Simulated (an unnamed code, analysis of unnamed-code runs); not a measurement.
# The vacancy V_Cl in SrClF (P4/nmm) at charge 0

How does the lattice of SrClF (P4/nmm) respond to V_Cl at charge 0, and which states lie at the filling edge? The model is a cell of 192 host atoms with 1 Cl taken out.

Calculated with the unnamed code; plane-wave PAW DFT, LDA; relaxation and single points of a defect supercell.

### Step 1. The structure

The cell holds 191 atoms: 64 Sr, 63 Cl and 64 F. Its edges and angles: a = 17.721 Å, b = 17.721 Å, c = 17.721 Å, α = 126.1°, β = 126.1°, γ = 79.8°. It derives from SrClF (space group P4/nmm). Nearest the centre at fractional (0.411, 0.286, 0.375): Sr7 at 3.00 Å, Sr121 at 3.03 Å, Sr96 at 3.03 Å, Sr3 at 3.03 Å, Sr4 at 3.03 Å, F117 at 3.15 Å, F19 at 3.15 Å, F137 at 3.15 Å.

Known beforehand: the electronic dielectric constant, (3.08, 3.08, 3.02), and the static one, (7.75, 7.75, 7.61), computed on the host (DFPT, PBEsol, on the LDA cell), and a cell off the functional's own equilibrium shifts the ionic part.

The cell's shortest repeat is 16.1 Å.

The total moment is held at 1 μB.

### Step 2. Relaxation, LDA

Each atom starts 0.08 Å or so off its site in a random direction: a symmetric start keeps its symmetry, and would miss off-centre moves and Jahn–Teller distortions. Forces are taken at the zone centre alone. The electron count is odd, so at least one spin is unpaired; this run locks the moment at 1 μB.

Contents of q0_M1.relax_smeared/input.yaml:

```yaml
crystal:
  lattice:
    - [-4.01812319, 4.01812319, 6.79819513]
    - [4.01812319, -4.01812319, 6.79819513]
    - [4.01812319, 4.01812319, -6.79819513]
  atoms:
    - { symbol: Sr, position: [0.14903025, 0.39903025, 0.75] }
    - { symbol: Sr, position: [0.14903025, 0.89903025, 0.25] }
    - { symbol: Sr, position: [0.64903025, 0.39903025, 0.25] }
    - { symbol: Sr, position: [0.64903025, 0.89903025, 0.75] }
    - { symbol: Sr, position: [0.10096975, 0.35096975, 0.25] }
    - { symbol: Sr, position: [0.10096975, 0.85096975, 0.75] }
    - { symbol: Sr, position: [0.60096975, 0.35096975, 0.75] }
    - { symbol: Sr, position: [0.60096975, 0.85096975, 0.25] }
    - { symbol: Cl, position: [0.32194742, 0.07194742, 0.75] }
    - { symbol: Cl, position: [0.32194742, 0.57194742, 0.25] }
    - { symbol: Cl, position: [0.82194742, 0.07194742, 0.25] }
    - { symbol: Cl, position: [0.82194742, 0.57194742, 0.75] }
    - { symbol: Cl, position: [0.42805258, 0.17805258, 0.25] }
    - { symbol: Cl, position: [0.42805258, 0.67805258, 0.75] }
    - { symbol: Cl, position: [0.92805258, 0.17805258, 0.75] }
    - { symbol: Cl, position: [0.92805258, 0.67805258, 0.25] }
    - { symbol: F, position: [0.25, 0.25, 0.5] }
    - { symbol: F, position: [0.25, 0.75, 0.0] }
    - { symbol: F, position: [0.75, 0.25, 0.0] }
    - { symbol: F, position: [0.75, 0.75, 0.5] }
    - { symbol: F, position: [0.0, 0.0, 0.0] }
    - { symbol: F, position: [0.0, 0.5, 0.5] }
    - { symbol: F, position: [0.5, 0.0, 0.5] }
    - { symbol: F, position: [0.5, 0.5, 0.0] }
  supercell: [2, 2, 2]
  defects: [{ vacancy: 11 }]
basis:
  ecutwfc: 420
  xc_grid: 2
hamiltonian:
  xc: lda
kpoints:
  mp_grid: { grid: [1, 1, 1] }
magnetization:
  spin_polarized: true
  initial_magnetization: 1
  spin_locking: { lock_magnetization: hard }
scf:
  occupations: { method: fermi_dirac, width: 0.01 }
  max_iter: 60
output:
  forces: true
  charged_corrections: { epsilon: [3.08, 3.08, 3.02], static_epsilon: [7.75, 7.75, 7.61] }
relax:
  f_tol: 0.01
  max_steps: 80
  random_displacement: { amplitude: 0.08, seed: 7 }
checkpoint:
  write: "../q0_M1.relax_smeared.run"
  compress: false
  write_wavefunctions: true
  write_every: 100000
```

Started as:

```sh
$ dft run input.yaml --threads 12 --pin off --max-ram 56524MiB --backend cuda --events-out ev --progress --plain --runs-dir out
```

Numbers of over 12 decimals in the logs are rounded to 6 here.

The log of the run:

```text
[... repeated set-up lines and file paths are left out, and long positions are rounded to six places ...]
Engine: dft, aarch64-unknown-linux-gnu
Pseudopotentials: kind: paw
Pseudopotential: Sr, paw, valence charge 10, recommended cutoff 420 eV (normal), Sr.paw
Pseudopotential: Cl, paw, valence charge 7, recommended cutoff 420 eV (normal), Cl.paw
Pseudopotential: F, paw, valence charge 7, recommended cutoff 420 eV (normal), F.paw
Functional definition: SPW92
  exchange = slater_x
  correlation = pw_c
[...]
Crystal: 191 atoms, lattice volume = 3512.288 Å³
Basis set: ecut = 420 eV, 68681 PW (Γ), exchange–correlation on 240×240×240 points (8 copies of the dense FFT grid, shifted against one another)
Bands: 956, of which v1, the nominal top of the filled ones, is band 765 counted from 1 (764 counted from 0)
Symmetry: 1 space group operations
k-points: 1
Non-local potential: Sr, projectors of the file, l = 0: 3, l = 1: 2, l = 2: 2
Non-local potential: Cl, projectors of the file, l = 0: 2, l = 1: 2, l = 2: 2
Non-local potential: F, projectors of the file, l = 0: 2, l = 1: 2, l = 2: 1
PAW form: soft (Blöchl's): semilocal exchange-correlation on the pseudo side does not see the compensation charge
PAW frozen core: Sr, regenerated for the run's functional, and the local potential with it (the file was generated under x = pbe(κ = 0.804, μ = 0.219515), c = pbe(β = 0.066725))
PAW frozen core: Cl, regenerated for the run's functional, and the local potential with it (the file was generated under x = pbe(κ = 0.804, μ = 0.219515), c = pbe(β = 0.066725))
PAW frozen core: F, regenerated for the run's functional, and the local potential with it (the file was generated under x = pbe(κ = 0.804, μ = 0.219515), c = pbe(β = 0.066725))
PAW one-centre angular grid: Sr, 110 points (default); XC on 64 Gauss nodes
PAW one-centre angular grid: Cl, 110 points (default); XC on 64 Gauss nodes
PAW one-centre angular grid: F, 110 points (default); XC on 64 Gauss nodes
Initial density: superposition of atomic densities (chi_scale 0.1, normalization cell, long waves kept (reshape's long-wave potential 0.23 eV rms))
Starting moments: Σ|m| = 1 μB on 191 of 191 sites
Initial wavefunctions: pseudopotential atomic-orbital guess
[...]
Functional: x = slater, c = lda
SCF iter   1: F=—  HF=-337707.575556 eV  |F-HF|=—  |Δ(HF+E_count)|=         —  Δρ=8.28e-2 (↑8.28e-2 ↓8.26e-2)  dr2=9.67e2  dr2_m=3.11e-2  M=1.000 μB ∫|m|=1.060 μB  β_m=0.30  ethr=3.10e-3  ⟨swp⟩=8.0  Hψ=10178  notcnv=0  defer=320
preconditioner: auto → Resta (q_TF=auto, 2.375 Å⁻¹)  ε∞=3.7  [insulator: Δε(μ)=0.763 eV  Ē_g=14.229 eV  σ=0.010 eV  W_gap=1.00  n_scr=766 (ndim 8)  ℏωp=23.5 eV  f_vac=0.000  D(μ)=0.00/eV (n_scr^D=0)  ε∞_Penn≈3.7]
spin=Collinear: Resta preconditioning applied to the charge; magnetization (m = ρ↑ − ρ↓) channel mixes plain (no charge-response kernel on spin).
SCF iter   2: F=—  HF=-337507.427285 eV  |F-HF|=—  |Δ(HF+E_count)|=    2.00e2  Δρ=1.83e-2 (↑1.83e-2 ↓1.83e-2)  dr2=9.42e1  dr2_m=1.87e-2  M=1.000 μB ∫|m|=1.046 μB  β_m=0.34  ethr=3.10e-3  ⟨swp⟩=5.0  Hψ=5068  notcnv=0  defer=370
[...]
SCF iter  10: F=-337470.359838 eV  HF=-337470.359838 eV  |F-HF|=1.55e-7  |Δ(HF+E_count)|=   4.32e-6  Δρ=3.43e-6 (↑3.11e-6 ↓3.43e-6)  dr2=1.91e-6  dr2_m=1.12e-8  M=1.000 μB ∫|m|=1.014 μB  ethr=1.64e-10  ⟨swp⟩=2.0  Hψ=6269  notcnv=0
SCF 1 converged in 10 iterations: F = -337470.359838 eV  dr2 = 1.91e-6
  greatest PAW one-centre occupation: 0.987 electrons in one spin orbital (limit 2), on the Sr atom at site 72 (counted from 0), in its partial waves of l = 0
relax step   1: F+E_penalty+E_count = -337470.35983847 eV  Δ(F+E_penalty+E_count) = +0.000e0 eV  max|allowed force component| = 1.005e0 eV/Å  Δτ_max = 0.0000 Å  (10 SCF iters, dr2 threshold 2.50e-6 eV, accepted)
[... the SCF cycles and remarks between the steps are left out from here to the last step ...]
relax step   2: F+E_penalty+E_count = -337472.09669951 eV  Δ(F+E_penalty+E_count) = -1.737e0 eV  max|allowed force component| = 6.429e-1 eV/Å  Δτ_max = 0.1817 Å  (7 SCF iters, dr2 threshold 6.32e-5 eV, accepted)
relax step   3: F+E_penalty+E_count = -337473.48220096 eV  Δ(F+E_penalty+E_count) = -1.386e0 eV  max|allowed force component| = 3.573e-2 eV/Å  Δτ_max = 0.1132 Å  (7 SCF iters, dr2 threshold 2.58e-5 eV, accepted)
[...]
SCF 4 converged in 7 iterations: F = -337473.485755 eV  dr2 = 9.12e-9
relax step   4: F+E_penalty+E_count = -337473.48575473 eV  Δ(F+E_penalty+E_count) = -3.554e-3 eV  max|allowed force component| = 6.053e-3 eV/Å  Δτ_max = 0.0088 Å  (7 SCF iters, accepted)
[...]
SCF converged after 7 iterations
[...]
- { symbol: Cl, position: [0.964115, 0.089005, 0.875051] }
    - { symbol: Cl, position: [0.964199, 0.339159, 0.625163] }
    - { symbol: F, position: [0.625155, 0.125144, 0.750173] }
    - { symbol: F, position: [0.623981, 0.374345, 0.499793] }
    - { symbol: F, position: [0.875177, 0.125088, 0.500221] }
    - { symbol: F, position: [0.875336, 0.375172, 0.750325] }
    - { symbol: F, position: [0.500205, 0.000286, 0.500111] }
    - { symbol: F, position: [0.500215, 0.250248, 0.750087] }
    - { symbol: F, position: [0.750158, 4.950180005346173e-5, 0.750207] }
    - { symbol: F, position: [0.750163, 0.250127, 0.500337] }
    - { symbol: Sr, position: [0.574634, 0.699519, 0.375221] }
    - { symbol: Sr, position: [0.574675, 0.949520, 0.125136] }
    - { symbol: Sr, position: [0.824731, 0.699635, 0.125254] }
    - { symbol: Sr, position: [0.824722, 0.949608, 0.375237] }
    - { symbol: Sr, position: [0.550672, 0.675547, 0.125272] }
    - { symbol: Sr, position: [0.550721, 0.925622, 0.375247] }
    - { symbol: Sr, position: [0.800617, 0.675525, 0.375214] }
    - { symbol: Sr, position: [0.800704, 0.925617, 0.125262] }
    - { symbol: Cl, position: [0.661007, 0.535935, 0.375186] }
    - { symbol: Cl, position: [0.661188, 0.786036, 0.125250] }
    - { symbol: Cl, position: [0.911167, 0.536101, 0.125257] }
    - { symbol: Cl, position: [0.911125, 0.786058, 0.375184] }
    - { symbol: Cl, position: [0.714228, 0.589112, 0.125274] }
    - { symbol: Cl, position: [0.714207, 0.839098, 0.375236] }
    - { symbol: Cl, position: [0.964156, 0.589151, 0.375210] }
    - { symbol: Cl, position: [0.964271, 0.839201, 0.125204] }
    - { symbol: F, position: [0.625128, 0.625051, 0.250230] }
    - { symbol: F, position: [0.625248, 0.875136, 0.000249] }
    - { symbol: F, position: [0.875201, 0.625146, 0.000244] }
    - { symbol: F, position: [0.875200, 0.875114, 0.250223] }
    - { symbol: F, position: [0.500197, 0.500035, 0.000217] }
    - { symbol: F, position: [0.500187, 0.750128, 0.250305] }
    - { symbol: F, position: [0.750119, 0.500051, 0.250244] }
    - { symbol: F, position: [0.750211, 0.750084, 0.000236] }
    - { symbol: Sr, position: [0.574690, 0.699693, 0.875303] }
    - { symbol: Sr, position: [0.574672, 0.949669, 0.625169] }
    - { symbol: Sr, position: [0.824611, 0.699504, 0.625173] }
    - { symbol: Sr, position: [0.824817, 0.949655, 0.875293] }
    - { symbol: Sr, position: [0.550449, 0.675235, 0.625095] }
    - { symbol: Sr, position: [0.550737, 0.925643, 0.875241] }
    - { symbol: Sr, position: [0.800609, 0.675537, 0.875184] }
    - { symbol: Sr, position: [0.800635, 0.925496, 0.625175] }
    - { symbol: Cl, position: [0.661088, 0.535968, 0.875205] }
    - { symbol: Cl, position: [0.661041, 0.785909, 0.625163] }
    - { symbol: Cl, position: [0.910999, 0.535959, 0.625176] }
    - { symbol: Cl, position: [0.911202, 0.786092, 0.875240] }
    - { symbol: Cl, position: [0.713784, 0.588719, 0.624862] }
    - { symbol: Cl, position: [0.714268, 0.839113, 0.875197] }
    - { symbol: Cl, position: [0.964223, 0.589181, 0.875189] }
    - { symbol: Cl, position: [0.964142, 0.839075, 0.625126] }
    - { symbol: F, position: [0.625107, 0.625100, 0.750226] }
    - { symbol: F, position: [0.625127, 0.875044, 0.500168] }
    - { symbol: F, position: [0.875105, 0.625024, 0.500202] }
    - { symbol: F, position: [0.875186, 0.875028, 0.750206] }
    - { symbol: F, position: [0.499410, 0.498908, 0.499802] }
    - { symbol: F, position: [0.500250, 0.750234, 0.750313] }
    - { symbol: F, position: [0.750185, 0.500033, 0.750223] }
    - { symbol: F, position: [0.750103, 0.750006, 0.500198] }
```

Elapsed: 11 s, on 1 × NVIDIA GB200 with 12 threads of Arm Neoverse V2, shared host; peak memory 5 GiB; 37 s of CPU time.

The steps of the relaxation:

```csv
step,energy less that of the first step (eV),largest force component (eV/Å)
1,0.0000,1.0054
2,-1.7369,0.6429
3,-3.1224,0.0357
4,-3.1259,0.0061
```

The atoms that moved most (Å, from the sites as typed, ahead of the random displacement, the mean shift of all atoms taken out):

```csv
atom,dx,dy,dz,length
Cl39,-0.015,-0.015,0.015,0.025
Cl14,0.015,-0.015,0.014,0.025
Cl12,0.015,0.014,0.014,0.025
Cl13,-0.014,0.014,0.015,0.025
Sr7,0.000,0.000,0.023,0.023
F19,0.000,0.007,-0.021,0.022
F188,-0.007,0.000,-0.021,0.022
F137,0.000,-0.007,-0.021,0.022
```

The largest force component ends at 0.0061 eV/Å, within the tolerance of 0.01 eV/Å. The energy fell by 3.13 eV, counted from the randomly displaced start.

The atoms nearest to the centre after the run:

```csv
atom,distance (Å)
Sr7,2.981
Sr3,3.026
Sr4,3.028
Sr96,3.028
Sr121,3.031
F19,3.125
F117,3.125
F188,3.127
F137,3.128
```

### Step 3. Single point

This run also reports how far each state near the gap is spread, and the spin density at the nuclei.

Contents of q0_M1.point/input.yaml:

```yaml
crystal:
  checkpoint: "../q0_M1.relax_smeared.run"
  host: checkpoint
basis:
  ecutwfc: 420
  xc_grid: 2
hamiltonian:
  xc: lda
kpoints:
  mp_grid: { grid: [1, 1, 1] }
magnetization:
  spin_polarized: true
  initial_magnetization: 1
  spin_locking: { lock_magnetization: hard }
scf:
  occupations: { method: fermi_dirac, width: 0.01 }
  max_iter: 60
output:
  forces: true
  eigenvalues: true
  charged_corrections:
    epsilon: [3.08, 3.08, 3.02]
    static_epsilon: [7.75, 7.75, 7.61]
    defect_position: [0.410974, 0.285974, 0.375]
  eigenstates: { localisation: true }
  populations: true
  efg: {}
  band_densities: [{ bands: [v1, v1] }, { bands: [c1, c1] }]
  write_density: true
  write_potential: true
  volumetric_format: npy
checkpoint:
  write: "../q0_M1.point.run"
  compress: false
  write_wavefunctions: false
  write_every: 100000
```

The log of the run:

```text
crystal.checkpoint: the structure is that of <dir>, a `relax` run, at its step 4: its result, under lda at a charge of 0 e; 191 atoms read, 0 with a starting moment; no density is read with it (checkp [...]
Sr: output.efg is read without spin–orbit coupling, which moves field gradients at and beside such atoms by some per cent and up to a factor of two; PAW files take it under magnetization.noncollinear  [...]
[...]
Crystal: 191 atoms, lattice volume = 3512.288 Å³
[...]
SCF iter   2: F=—  HF=-337510.264306 eV  |F-HF|=—  |Δ(HF+E_count)|=    2.00e2  Δρ=1.82e-2 (↑1.82e-2 ↓1.82e-2)  dr2=9.36e1  dr2_m=1.92e-2  M=1.000 μB ∫|m|=1.047 μB  β_m=0.34  ethr=3.10e-3  ⟨swp⟩=4.0  H [...]
[...]
SCF iter   4: F=—  HF=-337473.604346 eV  |F-HF|=—  |Δ(HF+E_count)|=    1.27e1  Δρ=3.47e-3 (↑3.47e-3 ↓3.33e-3)  dr2=1.01e0  dr2_m=5.29e-4  M=1.000 μB ∫|m|=1.283 μB  β_m=0.80  ethr=2.05e-3  ⟨swp⟩=4.5  H [...]
[...]
SCF 1 converged in 12 iterations: F = -337473.485755 eV  dr2 = 1.81e-8
[...]
SCF converged after 12 iterations
[...]
spilling = 0.009606 (of n_electrons = 1529.000000)
--- Band densities, each state counted as filled ---
[...]
```

Wall time 18 s (1 × NVIDIA GB200 with 12 threads); peak memory 3.2 GiB; 2.2 min of CPU time.

From eigenstates.tsv, first k-point; energies on the run's zero. The participation number counts the atoms that a state is spread over, of 191; bands count from 0.

```csv
spin,band,energy (eV),occupation,participation,largest share on,share
down,758,4.981,1.00,45.4,Cl80,0.04
down,759,4.993,1.00,65.0,Cl131,0.03
down,760,4.993,1.00,65.0,Cl83,0.03
down,761,5.059,1.00,88.7,Cl155,0.02
down,762,5.070,1.00,70.2,Cl87,0.02
down,763,5.070,1.00,70.2,Cl182,0.02
down,764,10.463,0.00,14.8,Sr7,0.12
down,765,10.632,0.00,166.1,Cl9,0.01
down,766,11.447,0.00,172.1,Sr7,0.01
down,767,11.475,0.00,146.5,Cl183,0.01
down,768,11.536,0.00,146.1,Sr48,0.01
up,759,4.992,1.00,64.6,Cl131,0.03
up,760,4.992,1.00,64.6,Cl83,0.03
up,761,5.059,1.00,88.3,Cl155,0.02
up,762,5.069,1.00,69.6,Cl87,0.02
up,763,5.069,1.00,69.6,Cl182,0.02
up,764,9.681,1.00,13.1,Sr7,0.12
up,765,10.627,0.00,166.4,Cl9,0.01
up,766,11.424,0.00,176.6,Cl32,0.01
up,767,11.472,0.00,149.8,Cl183,0.01
up,768,11.532,0.00,149.9,Sr48,0.01
up,769,11.676,0.00,40.8,Sr4,0.06
```

Under LDA at the zone centre alone, the highest filled state is spin up, spread over 13 of 191 atoms, and the lowest empty one, 0.78 eV above it, is spin down, spread over 15 of 191 atoms.

The atoms' spheres hold 0.15 of the 1 μB, none over 0.02 μB.

Contact couplings A = (2/3) μ0 ge μB gN μN ρs / (2S h), for each element's most abundant magnetic isotope:

```csv
atom,isotope,distance from the centre (Å),contact spin density (e/Å³),A (MHz)
F117,19F,3.13,0.0887,55.3
F19,19F,3.12,0.0887,55.3
F188,19F,3.13,0.0887,55.3
F137,19F,3.13,0.0887,55.3
Sr96,87Sr,3.03,0.987,-28.4
Sr3,87Sr,3.03,0.984,-28.3
Sr121,87Sr,3.03,0.984,-28.3
Sr4,87Sr,3.03,0.983,-28.3
Sr7,87Sr,2.98,0.734,-21.1
Cl12,35Cl,3.42,0.237,15.4
```

From the caveats of place-levels on the LDA run of this state at the zone centre alone, each cut to its opening words:

- charge 0 (1 μB): its only k-point is the zone centre, where a defect's energies can be off by tenths of an eV or more

### Step 4. Results

* charge: 0
* total moment: 1.00 μB, locked in the input
* energy gained in the first finished relaxation of this state as set up: 3.13 eV, from the randomly displaced start
* largest displacement from the ideal sites: 0.03 Å
* atoms nearest to the centre: Sr 2.98, Sr 3.03, Sr 3.03, Sr 3.03, Sr 3.03, F 3.12, F 3.13, F 3.13, F 3.13 Å
* highest filled state at the first k-point: spin up, spread over 13 of 191 atoms
* lowest empty state at the first k-point: 0.78 eV above it, spin down, spread over 15 of 191 atoms
* largest contact hyperfine coupling: 55 MHz (19F, F117)

In words: At charge 0 the cell relaxes by 3.13 eV from its start (a figure that depends in part on that start) in its first finished relaxation; after the last one (LDA) atoms stand up to 0.03 Å from the ideal sites; at the first k-point the highest filled state is spread over 13 of 191 atoms and the lowest empty one lies 0.78 eV above it. place-levels (LDA) holds charge 0 at 1 μB. The energy fell by 3.126 eV from the randomly displaced start; against the sites as typed, Cl39 ends farthest off, by 0.03 Å, once the mean shift is taken out. Limits: LDA makes the gap too small and tends to spread out bound carriers.

[Logs are printed without paths, hosts, clocks, repeated set-up lines and the standing remarks that a program may print on its own settings, such as how far it seeks lower states.]

[Hosts, paths, dates, database ids (printed as entryN), source tags and the programs' standing remarks are cut or masked in the printed files.]

[A defect's name tells the site on which it was built; relaxed atoms can leave that site.]

[For some hosts the program warned that the k-mesh of the response run may be too coarse for force constants and the static dielectric constant; such warnings are not shown here.]
